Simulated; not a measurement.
**The hydrogen interstitial H_i (bond centre, by O) in LaOF (P4/nmm) at charge +1**

How does the lattice of LaOF (P4/nmm) respond to H_i (bond centre, by O) at charge +1, and which states lie at the filling edge? The model is a cell of 48 host atoms with 1 H put in.

Main program and level: unnamed code; plane-wave PAW DFT, LDA; relaxation and single points of a defect supercell at fixed charge in a uniform background.

## (1) The structure

The cell holds 49 atoms: 16 La, 16 O, 16 F and 1 H. Its edges and angles: a = 8.002 Å, b = 8.002 Å, c = 11.424 Å, α = 90.0°, β = 90.0°, γ = 90.0°. It derives from LaOF (space group P4/nmm). Nearest the centre at fractional (0.375, 0.500, 0.804): H49 at 0.00 Å, O45 at 1.17 Å, La19 at 1.18 Å, O22 at 2.32 Å, O10 at 2.32 Å, F42 at 2.45 Å, La44 at 2.91 Å, La32 at 2.91 Å. The cell carries charge +1.

As a file:

```xyz
49
Lattice="8.0024 0.0000 0.0000 0.0000 8.0024 0.0000 0.0000 0.0000 11.4244" Properties=species:S:1:pos:R:3 pbc="T T T"
La    2.0006    0.0000    4.1014
La    0.0000    2.0006    1.6108
O     0.0000    0.0000    2.8561
O     2.0006    2.0006    2.8561
F     2.0006    2.0006    0.0000
F     0.0000    0.0000    0.0000
La    2.0006    0.0000    9.8135
La    0.0000    2.0006    7.3230
O     0.0000    0.0000    8.5683
O     2.0006    2.0006    8.5683
F     2.0006    2.0006    5.7122
F     0.0000    0.0000    5.7122
La    2.0006    4.0012    4.1014
La    0.0000    6.0018    1.6108
O     0.0000    4.0012    2.8561
O     2.0006    6.0018    2.8561
F     2.0006    6.0018    0.0000
F     0.0000    4.0012    0.0000
La    2.0006    4.0012    9.8135
La    0.0000    6.0018    7.3230
O     0.0000    4.0012    8.5683
O     2.0006    6.0018    8.5683
F     2.0006    6.0018    5.7122
F     0.0000    4.0012    5.7122
La    6.0018    0.0000    4.1014
La    4.0012    2.0006    1.6108
O     4.0012    0.0000    2.8561
O     6.0018    2.0006    2.8561
F     6.0018    2.0006    0.0000
F     4.0012    0.0000    0.0000
La    6.0018    0.0000    9.8135
La    4.0012    2.0006    7.3230
O     4.0012    0.0000    8.5683
O     6.0018    2.0006    8.5683
F     6.0018    2.0006    5.7122
F     4.0012    0.0000    5.7122
La    6.0018    4.0012    4.1014
La    4.0012    6.0018    1.6108
O     4.0012    4.0012    2.8561
O     6.0018    6.0018    2.8561
F     6.0018    6.0018    0.0000
F     4.0012    4.0012    0.0000
La    6.0018    4.0012    9.8135
La    4.0012    6.0018    7.3230
O     4.0012    4.0012    8.5683
O     6.0018    6.0018    8.5683
F     6.0018    6.0018    5.7122
F     4.0012    4.0012    5.7122
H     3.0009    4.0012    9.1843
```

Screening for the image-charge correction: ε∞ = (3.78, 3.78, 3.33), ε0 = (17.99, 17.99, 12.96), computed on the host (DFPT, PBEsol, on the r2SCAN cell), and a cell off the functional's own equilibrium shifts the ionic part.

The cell's shortest repeat is 8.0 Å.

## (2) Geometry, LDA

Each atom starts 0.08 Å or so off its site in a random direction: a symmetric start keeps its symmetry, and would miss off-centre moves and Jahn–Teller distortions. Forces are taken at the zone centre alone. The cell holds 1 electron fewer than the neutral one, with a uniform background that keeps it neutral on the whole.

The input, qp1.relax_smeared/input.yaml:

```yaml
crystal:
  lattice:
    - [4.00119479, 0.0, 0.0]
    - [0.0, 4.00119479, 0.0]
    - [0.0, 0.0, 5.71217699]
  atoms:
    - { symbol: La, position: [0.5, 0.0, 0.71800177] }
    - { symbol: La, position: [0.0, 0.5, 0.28199823] }
    - { symbol: O, position: [0.0, 0.0, 0.5] }
    - { symbol: O, position: [0.5, 0.5, 0.5] }
    - { symbol: F, position: [0.5, 0.5, 0.0] }
    - { symbol: F, position: [0.0, 0.0, 0.0] }
  supercell: [2, 2, 2]
  defects: [{ interstitial: { symbol: H, position: [0.375, 0.5, 0.803926] } }]
total_charge: 1
basis:
  ecutwfc: 420
  xc_grid: 2
hamiltonian:
  xc: lda
kpoints:
  mp_grid: { grid: [1, 1, 1] }
scf:
  occupations: { method: fermi_dirac, width: 0.01 }
  max_iter: 80
output:
  forces: true
  charged_corrections:
    epsilon: [3.78, 3.78, 3.33]
    static_epsilon: [17.99, 17.99, 12.96]
relax:
  f_tol: 0.01
  max_steps: 80
  random_displacement: { amplitude: 0.08, seed: 7 }
checkpoint:
  write: "../qp1.relax_smeared.run"
  compress: false
  write_wavefunctions: true
  write_every: 100000
```

Command:

```sh
dft run input.yaml --threads 4 --pin off --max-ram 7536MiB --backend cpu --events-out ev --progress --plain --runs-dir out
```

Numbers of over 12 decimals in the logs are rounded to 6 here.

The log of the run:

```text
[... repeated set-up lines and file paths are left out, and long positions are rounded to six places ...]
Engine: dft, aarch64-unknown-linux-gnu
Pseudopotentials: kind: paw
Pseudopotential: La, paw, valence charge 11, recommended cutoff 420 eV (normal), La.paw
Pseudopotential: O, paw, valence charge 6, recommended cutoff 420 eV (normal), O.paw
Pseudopotential: F, paw, valence charge 7, recommended cutoff 420 eV (normal), F.paw
Pseudopotential: H, paw, valence charge 1, recommended cutoff 420 eV (normal), H.paw
Functional definition: SPW92
  exchange = slater_x
  correlation = pw_c
Crystal: 49 atoms, lattice volume = 731.596 Å³
Basis set: ecut = 420 eV, 14327 PW (Γ), exchange–correlation on 108×108×160 points (8 copies of the dense FFT grid, shifted against one another)
Bands: 241, of which v1, the nominal top of the filled ones, is band 192 counted from 1 (191 counted from 0)
Symmetry: 1 space group operations
k-points: 1
Non-local potential: La, projectors of the file, l = 0: 3, l = 1: 2, l = 2: 2, l = 3: 3
Non-local potential: O, projectors of the file, l = 0: 2, l = 1: 2, l = 2: 1
Non-local potential: F, projectors of the file, l = 0: 2, l = 1: 2, l = 2: 1
Non-local potential: H, projectors of the file, l = 0: 2, l = 1: 1
PAW form: soft (Blöchl's): semilocal exchange-correlation on the pseudo side does not see the compensation charge
PAW frozen core: La, regenerated for the run's functional, and the local potential with it (the file was generated under x = pbe(κ = 0.804, μ = 0.219515), c = pbe(β = 0.066725))
PAW frozen core: O, regenerated for the run's functional, and the local potential with it (the file was generated under x = pbe(κ = 0.804, μ = 0.219515), c = pbe(β = 0.066725))
PAW frozen core: F, regenerated for the run's functional, and the local potential with it (the file was generated under x = pbe(κ = 0.804, μ = 0.219515), c = pbe(β = 0.066725))
PAW one-centre angular grid: La, 590 points (default); XC on 64 Gauss nodes
PAW one-centre angular grid: O, 110 points (default); XC on 64 Gauss nodes
PAW one-centre angular grid: F, 110 points (default); XC on 64 Gauss nodes
PAW one-centre angular grid: H, 110 points (default); XC on 64 Gauss nodes
Initial density: superposition of atomic densities (neutral atoms scaled as one to the charged cell's electrons: chi_scale 0, normalization atom), corrected by the library's trained network
Initial wavefunctions: pseudopotential atomic-orbital guess
Functional: x = slater, c = lda
SCF iter   1: F=—  HF=-118922.071621 eV  |F-HF|=—  |Δ(HF+E_count)|=         —  Δρ=1.35e-1  dr2=2.36e2  ethr=1.77e-3  ⟨swp⟩=7.0  Hψ=1025  notcnv=0  defer=33
preconditioner: auto → LDOS  [insulator: Δε(μ)=0.051 eV  Ē_g=12.644 eV  σ=0.010 eV  W_gap=0.86  n_scr=180 (ndim 8)  ℏωp=25.8 eV  f_vac=0.067  D(μ)=28.12/eV (n_scr^D=228)  ε∞_Penn≈5.1  β→1.0]
SCF iter   2: F=—  HF=-118918.762631 eV  |F-HF|=—  |Δ(HF+E_count)|=    3.31e0  Δρ=8.85e-2  dr2=7.63e1  ethr=1.77e-3  ⟨swp⟩=4.0  Hψ=649  notcnv=0  defer=42
SCF iter   3: F=—  HF=-118917.408558 eV  |F-HF|=—  |Δ(HF+E_count)|=    1.35e0  Δρ=3.45e-2  dr2=1.21e1  ethr=1.77e-3  ⟨swp⟩=9.0  Hψ=854  notcnv=0  defer=40
SCF iter   4: F=—  HF=-118915.318966 eV  |F-HF|=—  |Δ(HF+E_count)|=    2.09e0  Δρ=1.90e-2  dr2=4.89e0  ethr=1.77e-3  ⟨swp⟩=4.0  Hψ=484  notcnv=0  defer=44
SCF iter   5: F=—  HF=-118914.651851 eV  |F-HF|=—  |Δ(HF+E_count)|=   6.67e-1  Δρ=1.38e-2  dr2=2.83e0  ethr=1.27e-3  ⟨swp⟩=5.0  Hψ=357  notcnv=0  defer=44
SCF iter   6: F=—  HF=-118914.000361 eV  |F-HF|=—  |Δ(HF+E_count)|=   6.51e-1  Δρ=7.97e-3  dr2=9.48e-1  ethr=7.37e-4  ⟨swp⟩=4.0  Hψ=481  notcnv=0  defer=45
SCF iter   7: F=—  HF=-118913.758708 eV  |F-HF|=—  |Δ(HF+E_count)|=   2.42e-1  Δρ=3.82e-3  dr2=2.22e-1  ethr=2.47e-4  ⟨swp⟩=8.0  Hψ=688  notcnv=0  defer=45
SCF iter   8: F=—  HF=-118913.704053 eV  |F-HF|=—  |Δ(HF+E_count)|=   5.47e-2  Δρ=2.13e-3  dr2=6.47e-2  ethr=5.78e-5  ⟨swp⟩=7.0  Hψ=404  notcnv=0  defer=45
SCF iter   9: F=—  HF=-118913.690162 eV  |F-HF|=—  |Δ(HF+E_count)|=   1.39e-2  Δρ=1.70e-3  dr2=3.41e-2  ethr=1.69e-5  ⟨swp⟩=7.0  Hψ=492  notcnv=0  defer=44
SCF iter  10: F=—  HF=-118913.681587 eV  |F-HF|=—  |Δ(HF+E_count)|=   8.57e-3  Δρ=7.31e-4  dr2=3.19e-3  ethr=8.87e-6  ⟨swp⟩=7.0  Hψ=411  notcnv=0  defer=44
SCF iter  11: F=—  HF=-118913.680934 eV  |F-HF|=—  |Δ(HF+E_count)|=   6.53e-4  Δρ=1.96e-4  dr2=3.65e-4  ethr=8.32e-7  ⟨swp⟩=4.0  Hψ=401  notcnv=0  defer=44
SCF iter  12: F=—  HF=-118913.681862 eV  |F-HF|=—  |Δ(HF+E_count)|=   9.28e-4  Δρ=8.26e-5  dr2=5.19e-5  ethr=9.51e-8  ⟨swp⟩=3.0  Hψ=477  notcnv=0  defer=44
SCF iter  13: F=—  HF=-118913.681855 eV  |F-HF|=—  |Δ(HF+E_count)|=   7.31e-6  Δρ=3.45e-5  dr2=1.33e-5  ethr=1.35e-8  ⟨swp⟩=2.0  Hψ=394  notcnv=0  defer=44
SCF iter  14: F=-118913.681852 eV  HF=-118913.681852 eV  |F-HF|=2.47e-7  |Δ(HF+E_count)|=   2.36e-6  Δρ=8.85e-6  dr2=8.88e-7  ethr=6.51e-10  ⟨swp⟩=3.0  Hψ=958  notcnv=0
SCF 1 converged in 14 iterations: F = -118913.681852 eV  dr2 = 8.88e-7
  greatest PAW one-centre occupation: 0.974 electrons in one spin orbital (limit 2), on the La atom at site 43 (counted from 0), in its partial waves of l = 0
relax step   1: F+E_penalty+E_count = -118913.68185216 eV  Δ(F+E_penalty+E_count) = +0.000e0 eV  max|allowed force component| = 4.677e1 eV/Å  Δτ_max = 0.0000 Å  (14 SCF iters, dr2 threshold 2.50e-6 eV, accepted)
[... the SCF cycles and remarks between the steps are left out from here to the last step ...]
relax step   2: F+E_penalty+E_count = -118924.58005238 eV  Δ(F+E_penalty+E_count) = -1.090e1 eV  max|allowed force component| = 1.398e1 eV/Å  Δτ_max = 0.1947 Å  (7 SCF iters, dr2 threshold 1.00e-4 eV, accepted)
relax step   3: F+E_penalty+E_count = -118927.58754256 eV  Δ(F+E_penalty+E_count) = -3.007e0 eV  max|allowed force component| = 7.934e0 eV/Å  Δτ_max = 0.1995 Å  (7 SCF iters, dr2 threshold 1.00e-4 eV, accepted)
relax step   4: F+E_penalty+E_count = -118928.88592807 eV  Δ(F+E_penalty+E_count) = -1.298e0 eV  max|allowed force component| = 2.362e0 eV/Å  Δτ_max = 0.2000 Å  (6 SCF iters, dr2 threshold 1.00e-4 eV, accepted)
relax step   5: F+E_penalty+E_count = -118929.30476779 eV  Δ(F+E_penalty+E_count) = -4.188e-1 eV  max|allowed force component| = 1.229e0 eV/Å  Δτ_max = 0.1993 Å  (6 SCF iters, dr2 threshold 1.00e-4 eV, accepted)
relax step   6: F+E_penalty+E_count = -118929.46577751 eV  Δ(F+E_penalty+E_count) = -1.610e-1 eV  max|allowed force component| = 6.904e-1 eV/Å  Δτ_max = 0.1456 Å  (5 SCF iters, dr2 threshold 1.00e-4 eV, accepted)
relax step   7: F+E_penalty+E_count = -118929.58947827 eV  Δ(F+E_penalty+E_count) = -1.237e-1 eV  max|allowed force component| = 5.899e-1 eV/Å  Δτ_max = 0.2000 Å  (5 SCF iters, dr2 threshold 1.00e-4 eV, accepted)
relax step   8: F+E_penalty+E_count = -118929.69287375 eV  Δ(F+E_penalty+E_count) = -1.034e-1 eV  max|allowed force component| = 9.749e-1 eV/Å  Δτ_max = 0.1960 Å  (6 SCF iters, dr2 threshold 1.00e-4 eV, accepted)
relax step   9: F+E_penalty+E_count = -118929.78995847 eV  Δ(F+E_penalty+E_count) = -9.708e-2 eV  max|allowed force component| = 4.195e-1 eV/Å  Δτ_max = 0.2000 Å  (6 SCF iters, dr2 threshold 1.00e-4 eV, accepted)
relax step  10: F+E_penalty+E_count = -118929.82844196 eV  Δ(F+E_penalty+E_count) = -3.848e-2 eV  max|allowed force component| = 5.105e-1 eV/Å  Δτ_max = 0.1249 Å  (5 SCF iters, dr2 threshold 3.26e-5 eV, accepted)
relax step  11: F+E_penalty+E_count = -118929.86304451 eV  Δ(F+E_penalty+E_count) = -3.460e-2 eV  max|allowed force component| = 8.778e-1 eV/Å  Δτ_max = 0.1953 Å  (6 SCF iters, dr2 threshold 4.83e-5 eV, accepted)
relax step  12: F+E_penalty+E_count = -118929.89386066 eV  Δ(F+E_penalty+E_count) = -3.082e-2 eV  max|allowed force component| = 1.731e-1 eV/Å  Δτ_max = 0.0884 Å  (5 SCF iters, dr2 threshold 1.00e-4 eV, accepted)
relax step  13: F+E_penalty+E_count = -118929.89473467 eV  Δ(F+E_penalty+E_count) = -8.740e-4 eV  max|allowed force component| = 5.303e-2 eV/Å  Δτ_max = 0.0211 Å  (6 SCF iters, dr2 threshold 1.87e-6 eV, accepted)
relax step  14: F+E_penalty+E_count = -118929.89635207 eV  Δ(F+E_penalty+E_count) = -1.617e-3 eV  max|allowed force component| = 8.431e-3 eV/Å  Δτ_max = 0.0104 Å  (6 SCF iters, dr2 threshold 1.76e-7 eV, accepted)
iter 1 solved again at ethr=2.85e-11 eV; its pass at ethr=3.10e-3 eV (dr2=1.10e-7 eV) is discarded
SCF iter   1: F=—  HF=-118929.896352 eV  |F-HF|=—  |Δ(HF+E_count)|=         —  Δρ=4.20e-6  dr2=1.09e-7  ethr=2.85e-11  ⟨swp⟩=1.0  Hψ=672  notcnv=0  defer=41
SCF iter   2: F=-118929.896352 eV  HF=-118929.896352 eV  |F-HF|=8.27e-9  |Δ(HF+E_count)|=   1.94e-8  Δρ=1.49e-6  dr2=1.96e-8  ethr=2.60e-11  ⟨swp⟩=3.0  Hψ=801  notcnv=0
SCF 15 converged in 2 iterations: F = -118929.896352 eV  dr2 = 1.96e-8
relax step  15: F+E_penalty+E_count = -118929.89635213 eV  Δ(F+E_penalty+E_count) = -5.620e-8 eV  max|allowed force component| = 8.449e-3 eV/Å  Δτ_max = 0.0000 Å  (2 SCF iters, accepted)
NSCF: frozen V_eff on 1 k-points
the band table was solved once a step of the walk had ended and its energy, with any forces and stress, was formed, with the checks that follow a solve (1250 applications of the Hamiltonian). They found nothing against the state; [...]
SCF converged after 2 iterations
Free energy (F): -118929.896352 eV
Harris-Foulkes:  -118929.896352 eV  (|F-HF|=8.27e-9)
Internal energy: -118929.896352 eV  (E = F + TS)
E sigma→0 (E₀):  -118929.896352 eV
Fermi energy:    10.641127 eV
--- Per-component energies (eV) ---
  E_band       = -591.690104
  E_kinetic    = 9203.138565
  E_local      = -19153.461752  (includes V_loc(G=0)·N_el)
  E_nonlocal   = 3617.573898
  E_hartree    = 7001.148828
  E_xc         = -4653.271091
  E_vxc        = -5506.927771  (∫ρ·V_xc dr)
  E_paw        = -89272.410377  (= ΣΔE_a)
  E_vpaw       = -2754.379639  (= ΣTr[D̂ρ^β])
  E_aug_tail   = 0.070668  (compensation charges beyond the density's cutoff)
  E_ewald      = -25681.211325
  E_core_change = 8.526233  (= ΣΔE_core)
  E_smearing   = -0.000000  (= −TS)
  E_closure    = 0.000000  (closes the sum)
  E_deformation_potential = 19.359602  (in the stress; not in F)
  Σ components = -118929.896352   (vs F -118929.896352, Δ=0.00e0)
--- Forces (eV/Å), atoms counted from 1 ---
  atom   1  La     0.00136859     0.00151939    -0.00298195
  atom   2  La    -0.00040004    -0.00109013    -0.00844803
  [... 7 atoms left out ...]
  atom  10  O      0.00204296     0.00019539    -0.00256457
  [... 8 atoms left out ...]
  atom  19  La    -0.00252868    -0.00063187     0.00422029
  [... 1 atom left out ...]
  atom  21  O      0.00033848    -0.00014420    -0.00250523
  atom  22  O      0.00239771     0.00083315    -0.00223998
  [... 9 atoms left out ...]
  atom  32  La     0.00109957    -0.00773037     0.00165562
  [... 9 atoms left out ...]
  atom  42  F     -0.00058996     0.00202398     0.00297463
  atom  43  La     0.00278099    -0.00041783     0.00369461
  atom  44  La     0.00010250     0.00772751     0.00471711
  atom  45  O     -0.00060752    -0.00289906    -0.00042665
  [... 3 atoms left out ...]
  atom  49  H     -0.00013176     0.00019811     0.00052675
  max |Σ_I F_I| component: 3.75e-5 eV/Å
--- Charged-cell corrections in eV (Makov–Payne, q = +1.000 e, ε = [17.990, 17.990, 12.960]) ---
  F (periodic)     = -118929.896352  (uncorrected; the corrections below are reported, never added to it)
  E_corr1          = +0.126017  (monopole, q²α_M/2ε̄L, of the cell on which ε is isotropic)
  F Makov-Payne    = -118929.770335  (F + E_corr1; no measured alignment; for a localised charge, not one spread in a band: unchecked)
  no potential alignment in this run, which stands beside a crystal: run the host's input off dft write-host-input, and read the two finished runs by dft place-levels (neither reads a slab, a wire or a sheet, whose cell leaves a vacuum)
--- Band table (eV) ---
  k-point 0: bands = ["-21.2025", "-21.0848", "-21.0524", "-20.9764", [... 233 left out ...] "14.0403", "14.0463", "14.0507", "14.0683"]
--- Relaxed structure (15 steps of the walk, 15 accepted, 0 SCFs on fresh bases) ---
  F+E_penalty+E_count = -118929.89635213 eV   max|allowed force component| = 8.449e-3 eV/Å
  atoms:
    - { symbol: La, position: [0.247634, -0.002241, 0.357213] }
    - { symbol: La, position: [-0.001735, 0.244507, 0.142073] }
    [... 7 atoms left out ...]
    - { symbol: O, position: [0.250396, 0.248858, 0.749849] }
    [... 8 atoms left out ...]
    - { symbol: La, position: [0.233383, 0.489838, 0.865167] }
    [... 1 atom left out ...]
    - { symbol: O, position: [-0.001755, 0.494695, 0.751873] }
    - { symbol: O, position: [0.255322, 0.740994, 0.749989] }
    [... 9 atoms left out ...]
    - { symbol: La, position: [0.498237, 0.245018, 0.638489] }
    [... 9 atoms left out ...]
    - { symbol: F, position: [0.498268, 0.498657, -0.004972] }
    - { symbol: La, position: [0.763107, 0.489831, 0.865173] }
    - { symbol: La, position: [0.498250, 0.761601, 0.627875] }
    - { symbol: O, position: [0.498249, 0.503806, 0.756778] }
    [... 3 atoms left out ...]
    - { symbol: H, position: [0.498266, 0.606540, 0.803744] }
```

Elapsed: 69 s, on 4 threads of Arm Neoverse V1, shared host; peak memory 0.88 GiB; 4.2 min of CPU time.

Relaxation path:

```csv
step,energy less that of the first step (eV),largest force component (eV/Å)
1,0.0000,46.7713
2,-10.8982,13.9752
3,-13.9057,7.9341
4,-15.2041,2.3623
5,-15.6229,1.2292
6,-15.7839,0.6904
7,-15.9076,0.5899
8,-16.0110,0.9749
9,-16.1081,0.4195
10,-16.1466,0.5105
11,-16.1812,0.8778
12,-16.2120,0.1731
13,-16.2129,0.0530
14,-16.2145,0.0084
15,-16.2145,0.0084
```

The atoms that moved most (Å, from the sites as typed, ahead of the random displacement, the mean shift of all atoms taken out):

```csv
atom,dx,dy,dz,length
H49,0.980,0.863,0.003,1.306
La44,-0.020,0.104,-0.145,0.180
La19,-0.139,-0.071,0.075,0.173
La43,0.098,-0.071,0.075,0.143
O46,-0.077,-0.061,0.005,0.099
O45,-0.020,0.041,0.082,0.094
O22,0.036,-0.061,0.004,0.071
O33,-0.021,-0.004,-0.058,0.062
```

The largest force component ends at 0.0084 eV/Å, within the tolerance of 0.01 eV/Å. The energy fell by 16.21 eV, counted from the randomly displaced start.

Neighbours of H49 at the end:

```csv
atom,distance (Å)
O45,0.982
O46,2.305
O22,2.305
F42,2.350
La44,2.361
La43,2.420
La19,2.420
F41,3.203
F17,3.203
O33,3.206
```

(Continued in part 2 of 2.)

[Logs are printed without paths, hosts, clocks, repeated set-up lines and the standing remarks that a program may print on its own settings, such as how far it seeks lower states.]

[Hosts, paths, dates, database ids (printed as entryN), source tags and the programs' standing remarks are cut or masked in the printed files.]

[A defect's name tells the site on which it was built; relaxed atoms can leave that site.]

[For some hosts the program warned that the k-mesh of the response run may be too coarse for force constants and the static dielectric constant; such warnings are not shown here.]
